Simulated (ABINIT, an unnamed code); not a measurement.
# Converging GW for HgO (P3_121) in ABINIT

What does each rung of G0W0 on HgO (P3_121) cost, and what does it buy?

Program: ABINIT 10.8.3. Level of theory: PBEsol and many-body steps on it, plane waves. Results are calculated unless marked as measured.

### 1. The starting structure

It takes space group P3_121 (No. 152, trigonal). Conventional cell: a = 3.615 Å, b = 3.615 Å, c = 8.835 Å, α = 90.00°, β = 90.00°, γ = 120.00°. Nearest to Hg lie 2 O at 2.06 Å. O has 2 Hg at 2.06 Å nearest. Farther neighbours and most contacts between anions are not listed.

The cell and positions are those that the Materials Project relaxed with its own functionals (PBE, PBE+U or r2SCAN), kept fixed. Spin-orbit coupling is left out unless a step names it.

### 2. Empty states on the mesh, 3×3×2 mesh, 369 bands

This step: ABINIT 10.8.3; DFT, PBEsol, plane waves, norm-conserving pseudopotentials.

The sums over transitions need many empty states on a uniform mesh; this step solves for them.

Contents of run.abi:

```
acell 3*1.0 Angstrom
rprim 
  3.614986260917 0.000000000021 0.000000000000
  -1.807493130477 3.130669936275 0.000000000000
  0.000000000000 0.000000000000 8.835367634000
ntypat 2
znucl 80 8
natom 6
typat 1 1 1 2 2 2
xred 
  0.240272300000 0.240272300000 0.500000000000
  0.000000000000 0.759727700000 0.166666666667
  0.759727700000 -0.000000000000 0.833333333333
  0.540606440000 0.540606440000 0.000000000000
  0.000000000000 0.459393560000 0.666666666667
  0.459393560000 -0.000000000000 0.333333333333
pp_dirpath "pseudos"
pseudos "Hg.upf, O.upf"
ecut 36
ngkpt 3 3 2
nshiftk 1
shiftk 0 0 0
kptopt 1
chksymbreak 0
iscf -2
irdden 1
istwfk *1
nband 369
nbdbuf 32
tolwfr 1e-09
nstep 60
prtvol 0
indata_prefix "in"
outdata_prefix "out"
tmpdata_prefix "tmp"
```

The run is started by

```bash
OMP_NUM_THREADS=1 mpirun -n 8 abinit run.abi > log
```

Numbers of over 12 decimals in the logs are rounded to 6 here.

What it wrote:

```text
.Version 10.8.3 of ABINIT. v10.8.2 released Aug 2026.

 Symmetries : space group P3_1 2 1 (#152); Bravais hP (primitive hexag.)
[... echo of the input left out ...]
== DATASET  1 ==================================================================
-   mpi_nproc: 8, omp_nthreads: 1 (-1 if OMP is not activated)
-    --> not optimal distribution: autoparal keyword recommended in input file <--

--- !DatasetInfo
iteration_state: {dtset: 1, }
dimensions: {natom: 6, nkpt: 6, mband: 369, nsppol: 1, nspinor: 1, nspden: 1, mpw: 6976, }
cutoff_energies: {ecut:  36.0, pawecutdg:  -1.0, }
[...]
4.46183    4.46184    4.48873    4.49882    4.49886    4.54077    4.54104    4.55494
   4.55576    4.55728    4.56712    4.58418    4.59078    4.59814    4.60279    4.60637
   4.61581
 prteigrs : prtvol=0 or 1, do not print more k-points.

== END DATASET(S) ==============================================================
================================================================================

 -outvars: echo values of variables after computation  --------
            nband         369
             nkpt           6
          spgroup         152
 [... the other variables as echoed above ...]

 Calculation completed.
```

Run time: 2.6 min. Hardware: 8 MPI ranks of Arm Neoverse V2, shared host; peak memory 0.85 GiB; 21 min of CPU time.

Numbers from this step:

| Item | Value |
| --- | --- |
| gap | 1.331 eV |
| k of the valence top | 0.3333, 0, 0.5 |
| k of the conduction bottom | 0, 0, 0 |
| least direct gap | 1.362 eV |
| k points computed | 6 |
| lowest point of the top converged band, above the valence top | 111.2540 eV |

On this mesh the gap is 1.331 eV.

The density comes from a self-consistent run that is not shown.

### 3. Screening, 3×3×2 mesh, 76 bands, screening to 76.2 eV

The RPA dielectric matrix is built and inverted for each q.

This step: RPA screening on PBEsol, plane waves, norm-conserving pseudopotentials.

run.abi: that of step 2 with these lines changed.

```diff
@@ -24,10 +24,11 @@
 chksymbreak 0
-iscf -2
-irdden 1
 istwfk *1
-nband 369
-nbdbuf 32
-tolwfr 1e-09
-nstep 60
-prtvol 0
+occopt 1
+irdwfk 1
+optdriver 3
+nband 76
+ecuteps 2.8
+inclvkb 2
+awtr 1
+symchi 1
 indata_prefix "in"
```

What it wrote:

```text
.Version 10.8.3 of ABINIT. v10.8.2 released Aug 2026.

 Symmetries : space group P3_1 2 1 (#152); Bravais hP (primitive hexag.)
[... echo of the input left out ...]
== DATASET  1 ==================================================================
-   mpi_nproc: 8, omp_nthreads: 1 (-1 if OMP is not activated)

--- !DatasetInfo
iteration_state: {dtset: 1, }
dimensions: {natom: 6, nkpt: 6, mband: 76, nsppol: 1, nspinor: 1, nspden: 1, mpw: 6976, }
cutoff_energies: {ecut:  36.0, pawecutdg:  -1.0, }
electrons: {nelect:   7.80000000E+01, charge:   0.00000000E+00, occopt:   1.00000000E+00, tsmear:   1.00000000E-02, }

 SCREENING: Calculation of the susceptibility and dielectric matrices

 Based on a program developped by R.W. Godby, V. Olevano, G. Onida, and L. Reining.
 Incorporated in ABINIT by V. Olevano, G.-M. Rignanese, and M. Torrent.
.Using double precision arithmetic ; gwpc =  8

[... cell and pseudopotentials left out ...]
--------------------------------------------------------------------------------

 ==== K-mesh for the wavefunctions ====
 Number of points in the irreducible wedge :     6
[... list of points left out ...]
 Together with  6 symmetry operations and time-reversal symmetry
 yields    18 points in the full Brillouin Zone.

 ==== Q-mesh for the screening function ====
 Number of points in the irreducible wedge :     6
[... list of points left out ...]
 Together with  6 symmetry operations and time-reversal symmetry
 yields    18 points in the full Brillouin Zone.

 setmesh: FFT mesh size selected  =    24x   24x   60
          total number of points  =        34560

 vcoul_init : cutoff-mode = AUXILIARY_FUNCTION
 q-points for optical limit:   1
     1)      0.000010    0.000020    0.000030

- screening: taking advantage of time-reversal symmetry
- Maximum band index for partially occupied states nbvw = 39
- Remaining bands to be divided among processors   nbcw = 37
- Number of bands treated by each node ~4

 Number of electrons calculated from density =   78.0000; Expected =   78.0000
 average of density, n =  0.115592
 r_s =    1.2735
 omega_plasma =   32.7960 [eV]

 calculating chi0 at frequencies [eV] :
  1    0.000000E+00    0.000000E+00
  2    0.000000E+00    3.279596E+01

--------------------------------------------------------------------------------
  q-point number  1        q = ( 0.000000, 0.000000, 0.000000) [r.l.u.]
--------------------------------------------------------------------------------
[... chi0 elements left out ...]
 For q-point:  0.000010 0.000020 0.000030
  dielectric constant =   5.6664
  dielectric constant without local fields =   6.4700

  Average fulfillment of the sum rule on Im[epsilon] for q-point    1 :     31.68  [%]
[... wings left out ...]
  q-point number  2        q = ( 0.333333, 0.000000, 0.000000) [r.l.u.]
--------------------------------------------------------------------------------
[... chi0 elements left out ...]
  Average fulfillment of the sum rule on Im[epsilon] for q-point    2 :     31.62  [%]

 [... 4 further q-points ...]
```

Elapsed: 16 s, on 8 MPI ranks; peak memory 2.4 GiB.

This step gave:

* ε∞ with local fields, on this mesh, along the program's q direction: 5.666
* the same without local fields: 6.47
* plasma frequency: 32.80 eV
* plane waves in the screening matrix: 151

Local fields lower ε∞ by 12 %. On a Γ-centred mesh this coarse the value itself is usually too large, while a short band sum pulls it down.

### 4. 76 bands, 76.2 eV

The self-energy is evaluated for the states that the input lists, and the levels follow from it, in one-shot runs by the linearised quasiparticle equation.

This step: G0W0 on PBEsol, plane waves, norm-conserving pseudopotentials.

run.abi: that of step 3 with these lines changed.

```diff
@@ -27,8 +27,17 @@
 irdwfk 1
-optdriver 3
+optdriver 4
 nband 76
+gwcalctyp 0
+ecutsigx 36
+symsigma 1
+nkptgw 2
+kptgw 
+  0.3333333333 0.0000000000 0.5000000000
+  0.0000000000 0.0000000000 0.0000000000
+bdgw 
+  38 41
+  38 42
 ecuteps 2.8
-inclvkb 2
-awtr 1
-symchi 1
+irdscr 1
+ppmodel 1
 indata_prefix "in"
```

What it wrote:

```text
.Version 10.8.3 of ABINIT. v10.8.2 released Aug 2026.

 Symmetries : space group P3_1 2 1 (#152); Bravais hP (primitive hexag.)
[... echo of the input left out ...]
== DATASET  1 ==================================================================
-   mpi_nproc: 8, omp_nthreads: 1 (-1 if OMP is not activated)

--- !DatasetInfo
iteration_state: {dtset: 1, }
dimensions: {natom: 6, nkpt: 6, mband: 76, nsppol: 1, nspinor: 1, nspden: 1, mpw: 6976, }
cutoff_energies: {ecut:  36.0, pawecutdg:  -1.0, }
electrons: {nelect:   7.80000000E+01, charge:   0.00000000E+00, occopt:   1.00000000E+00, tsmear:   1.00000000E-02, }

 SIGMA: Calculation of the GW corrections

 Based on a program developped by R.W. Godby, V. Olevano, G. Onida, and L. Reining.
 Incorporated in ABINIT by V. Olevano, G.-M. Rignanese, and M. Torrent.
.Using double precision arithmetic ; gwpc =  8

[... cell and pseudopotentials left out ...]
--------------------------------------------------------------------------------

 ==== K-mesh for the wavefunctions ====
 Number of points in the irreducible wedge :     6
[... list of points left out ...]
 Together with  6 symmetry operations and time-reversal symmetry
 yields    18 points in the full Brillouin Zone.

 ==== Q-mesh for screening function ====
 Number of points in the irreducible wedge :     6
[... list of points left out ...]
 Together with  6 symmetry operations and time-reversal symmetry
 yields    18 points in the full Brillouin Zone.

 vcoul_init : cutoff-mode = AUXILIARY_FUNCTION
 q-points for optical limit:   1
     1)      0.000010    0.000020    0.000030
 setmesh: FFT mesh size selected  =    32x   32x   96
          total number of points  =        98304

 Number of electrons calculated from density =   78.0000; Expected =   78.0000
 average of density, n =  0.115592
 r_s =    1.2735
 omega_plasma =   32.7960 [eV]

 === KS Band Gaps ===
  >>>> For spin  1
   Minimum direct gap =   1.3621 [eV], located at k-point      :   0.0000  0.0000  0.0000
   Fundamental gap    =   1.3316 [eV], Top of valence bands at :   0.3333  0.0000  0.5000
                                       Bottom of conduction at :   0.0000  0.0000  0.0000
 SIGMA fundamental parameters:
 PLASMON POLE MODEL  1
 number of plane-waves for SigmaX                 6939
 number of plane-waves for SigmaC and W            151
 number of plane-waves for wavefunctions          6939
 number of bands                                    76
 number of independent spin polarizations            1
 number of spinorial components                      1
 number of k-points in IBZ                           6
 number of q-points in IBZ                           6
 number of symmetry operations                       6
 number of k-points in BZ                           18
 number of q-points in BZ                           18
 number of frequencies for dSigma/dE                 9
 frequency step for dSigma/dE [eV]                0.25
 number of omega for Sigma on real axis              0
 max omega for Sigma on real axis  [eV]           0.00
 zcut for avoiding poles [eV]                     0.10

 EPSILON^-1 parameters (SCR file):
 dimension of the eps^-1 matrix on file            151
 dimension of the eps^-1 matrix used               151
 number of plane-waves for wavefunctions          6939
 number of bands                                    76
 number of q-points in IBZ                           6
 number of frequencies                               2
 number of real frequencies                          1
 number of imag frequencies                          1

 matrix elements of self-energy operator (all in [eV])

 Perturbative Calculation

--- !SelfEnergy_ee
iteration_state: {dtset: 1, }
kpoint     : [   0.333,    0.000,    0.500, ]
spin       : 1
KS_gap     :    2.959
QP_gap     :    4.235
Delta_QP_KS:    1.276
data: !SigmaeeData |
     Band     E0 <VxcDFT>   SigX SigC(E0)      Z dSigC/dE  Sig(E)    E-E0       E
       38   4.864 -19.910 -24.440   4.954   0.770  -0.298 -19.583   0.326   5.190
       39   5.468 -20.469 -24.876   4.901   0.774  -0.293 -20.087   0.382   5.850
       40   8.426 -17.785 -13.726  -2.009   0.809  -0.236 -16.127   1.658  10.085
       41   8.630 -16.635 -12.648  -2.075   0.810  -0.234 -15.086   1.549  10.180

--- !SelfEnergy_ee
iteration_state: {dtset: 1, }
kpoint     : [   0.000,    0.000,    0.000, ]
spin       : 1
KS_gap     :    1.362
QP_gap     :    2.382
Delta_QP_KS:    1.020
data: !SigmaeeData |
     Band     E0 <VxcDFT>   SigX SigC(E0)      Z dSigC/dE  Sig(E)    E-E0       E
       38   5.437 -20.565 -25.239   5.201   0.765  -0.307 -20.162   0.403   5.841
       39   5.437 -20.565 -25.239   5.201   0.765  -0.307 -20.162   0.403   5.841
       40   6.799 -20.737 -18.625  -0.327   0.797  -0.254 -19.314   1.423   8.223
       41   8.898 -16.825 -12.687  -2.216   0.811  -0.233 -15.267   1.558  10.456
       42   8.898 -16.825 -12.687  -2.216   0.811  -0.233 -15.267   1.558  10.456

== END DATASET(S) ==============================================================
================================================================================

 -outvars: echo values of variables after computation  --------
           etotal      0.0000000000E+00
            nband          76
             nkpt           6
          spgroup         152
 [... the other variables as echoed above ...]

 Calculation completed.
```

Wall time 4.4 s (8 MPI ranks); peak memory 1.3 GiB; 34 s of CPU time.

This step gave:

| Property | Result |
| --- | --- |
| G0W0 gap on the points computed | 2.373 eV |
| starting gap on the mesh | 1.331 eV |
| k of the valence top | 0.3333, 0, 0.5 |
| k of the conduction bottom | 0, 0, 0 |
| Z at the valence top | 0.774 |
| Z at the conduction bottom | 0.797 |
| least direct G0W0 gap on the computed points | 2.382 eV |

The gap on the mesh goes from 1.33 eV to 2.37 eV, a correction of +1.04 eV.

### 5. Screening, 3×3×2 mesh, 160 bands, screening to 141.5 eV

This step: RPA screening on PBEsol, plane waves, norm-conserving pseudopotentials.

run.abi: that of step 4 with these lines changed.

```diff
@@ -27,17 +27,8 @@
 irdwfk 1
-optdriver 4
-nband 76
-gwcalctyp 0
-ecutsigx 36
-symsigma 1
-nkptgw 2
-kptgw 
-  0.3333333333 0.0000000000 0.5000000000
-  0.0000000000 0.0000000000 0.0000000000
-bdgw 
-  38 41
-  38 42
-ecuteps 2.8
-irdscr 1
-ppmodel 1
+optdriver 3
+nband 160
+ecuteps 5.2
+inclvkb 2
+awtr 1
+symchi 1
 indata_prefix "in"
```

What it wrote:

```text
.Version 10.8.3 of ABINIT. v10.8.2 released Aug 2026.

 Symmetries : space group P3_1 2 1 (#152); Bravais hP (primitive hexag.)
[... echo of the input left out ...]
== DATASET  1 ==================================================================
-   mpi_nproc: 8, omp_nthreads: 1 (-1 if OMP is not activated)

--- !DatasetInfo
iteration_state: {dtset: 1, }
dimensions: {natom: 6, nkpt: 6, mband: 160, nsppol: 1, nspinor: 1, nspden: 1, mpw: 6976, }
cutoff_energies: {ecut:  36.0, pawecutdg:  -1.0, }
electrons: {nelect:   7.80000000E+01, charge:   0.00000000E+00, occopt:   1.00000000E+00, tsmear:   1.00000000E-02, }

 SCREENING: Calculation of the susceptibility and dielectric matrices

 Based on a program developped by R.W. Godby, V. Olevano, G. Onida, and L. Reining.
 Incorporated in ABINIT by V. Olevano, G.-M. Rignanese, and M. Torrent.
.Using double precision arithmetic ; gwpc =  8

[... cell and pseudopotentials left out ...]
--------------------------------------------------------------------------------

 ==== K-mesh for the wavefunctions ====
 Number of points in the irreducible wedge :     6
[... list of points left out ...]
 Together with  6 symmetry operations and time-reversal symmetry
 yields    18 points in the full Brillouin Zone.

 ==== Q-mesh for the screening function ====
 Number of points in the irreducible wedge :     6
[... list of points left out ...]
 Together with  6 symmetry operations and time-reversal symmetry
 yields    18 points in the full Brillouin Zone.

 setmesh: FFT mesh size selected  =    25x   25x   72
          total number of points  =        45000

 vcoul_init : cutoff-mode = AUXILIARY_FUNCTION
 q-points for optical limit:   1
     1)      0.000010    0.000020    0.000030

- screening: taking advantage of time-reversal symmetry
- Maximum band index for partially occupied states nbvw = 39
- Remaining bands to be divided among processors   nbcw = 121
- Number of bands treated by each node ~15

 Number of electrons calculated from density =   78.0000; Expected =   78.0000
 average of density, n =  0.115592
 r_s =    1.2735
 omega_plasma =   32.7960 [eV]

 calculating chi0 at frequencies [eV] :
  1    0.000000E+00    0.000000E+00
  2    0.000000E+00    3.279596E+01

--------------------------------------------------------------------------------
  q-point number  1        q = ( 0.000000, 0.000000, 0.000000) [r.l.u.]
--------------------------------------------------------------------------------
[... chi0 elements left out ...]
 For q-point:  0.000010 0.000020 0.000030
  dielectric constant =   5.6527
  dielectric constant without local fields =   6.6897

  Average fulfillment of the sum rule on Im[epsilon] for q-point    1 :     65.37  [%]
[... wings left out ...]
  q-point number  2        q = ( 0.333333, 0.000000, 0.000000) [r.l.u.]
--------------------------------------------------------------------------------
[... chi0 elements left out ...]
  Average fulfillment of the sum rule on Im[epsilon] for q-point    2 :     66.21  [%]

 [... 4 further q-points ...]
```

Wall time 62 s (8 MPI ranks); peak memory 3.2 GiB.

Numbers from this step:

| Item | Value |
| --- | --- |
| ε∞ with local fields, on this mesh, along the program's q direction | 5.653 |
| the same without local fields | 6.690 |
| plasma frequency | 32.80 eV |
| plane waves in the screening matrix | 413 |

(Continued in part 2 of 2.)

[Paths, hosts, dates, memory and timing lines, banners, echoed tables and standing remarks are left out of the program output.]

[Logs are printed without paths, hosts, clocks, repeated set-up lines and the standing remarks that a program may print on its own settings, such as how far it seeks lower states.]

[Runs of the session that timed out or met a known fault of the program may be left out.]

[Hosts, paths, dates, database ids (printed as entryN), source tags and the programs' standing remarks are cut or masked in the printed files.]

[G0W0 gaps are taken among the corrected bands and points alone; a level outside them can change the order at an edge.]

[Where the unnamed code stands beside ABINIT at settings called matched, ABINIT's density can come from a denser mesh and the files from another edition; pairs whose starting gaps differed by over 0.03 eV were left out, so agreement reads better than it is.]
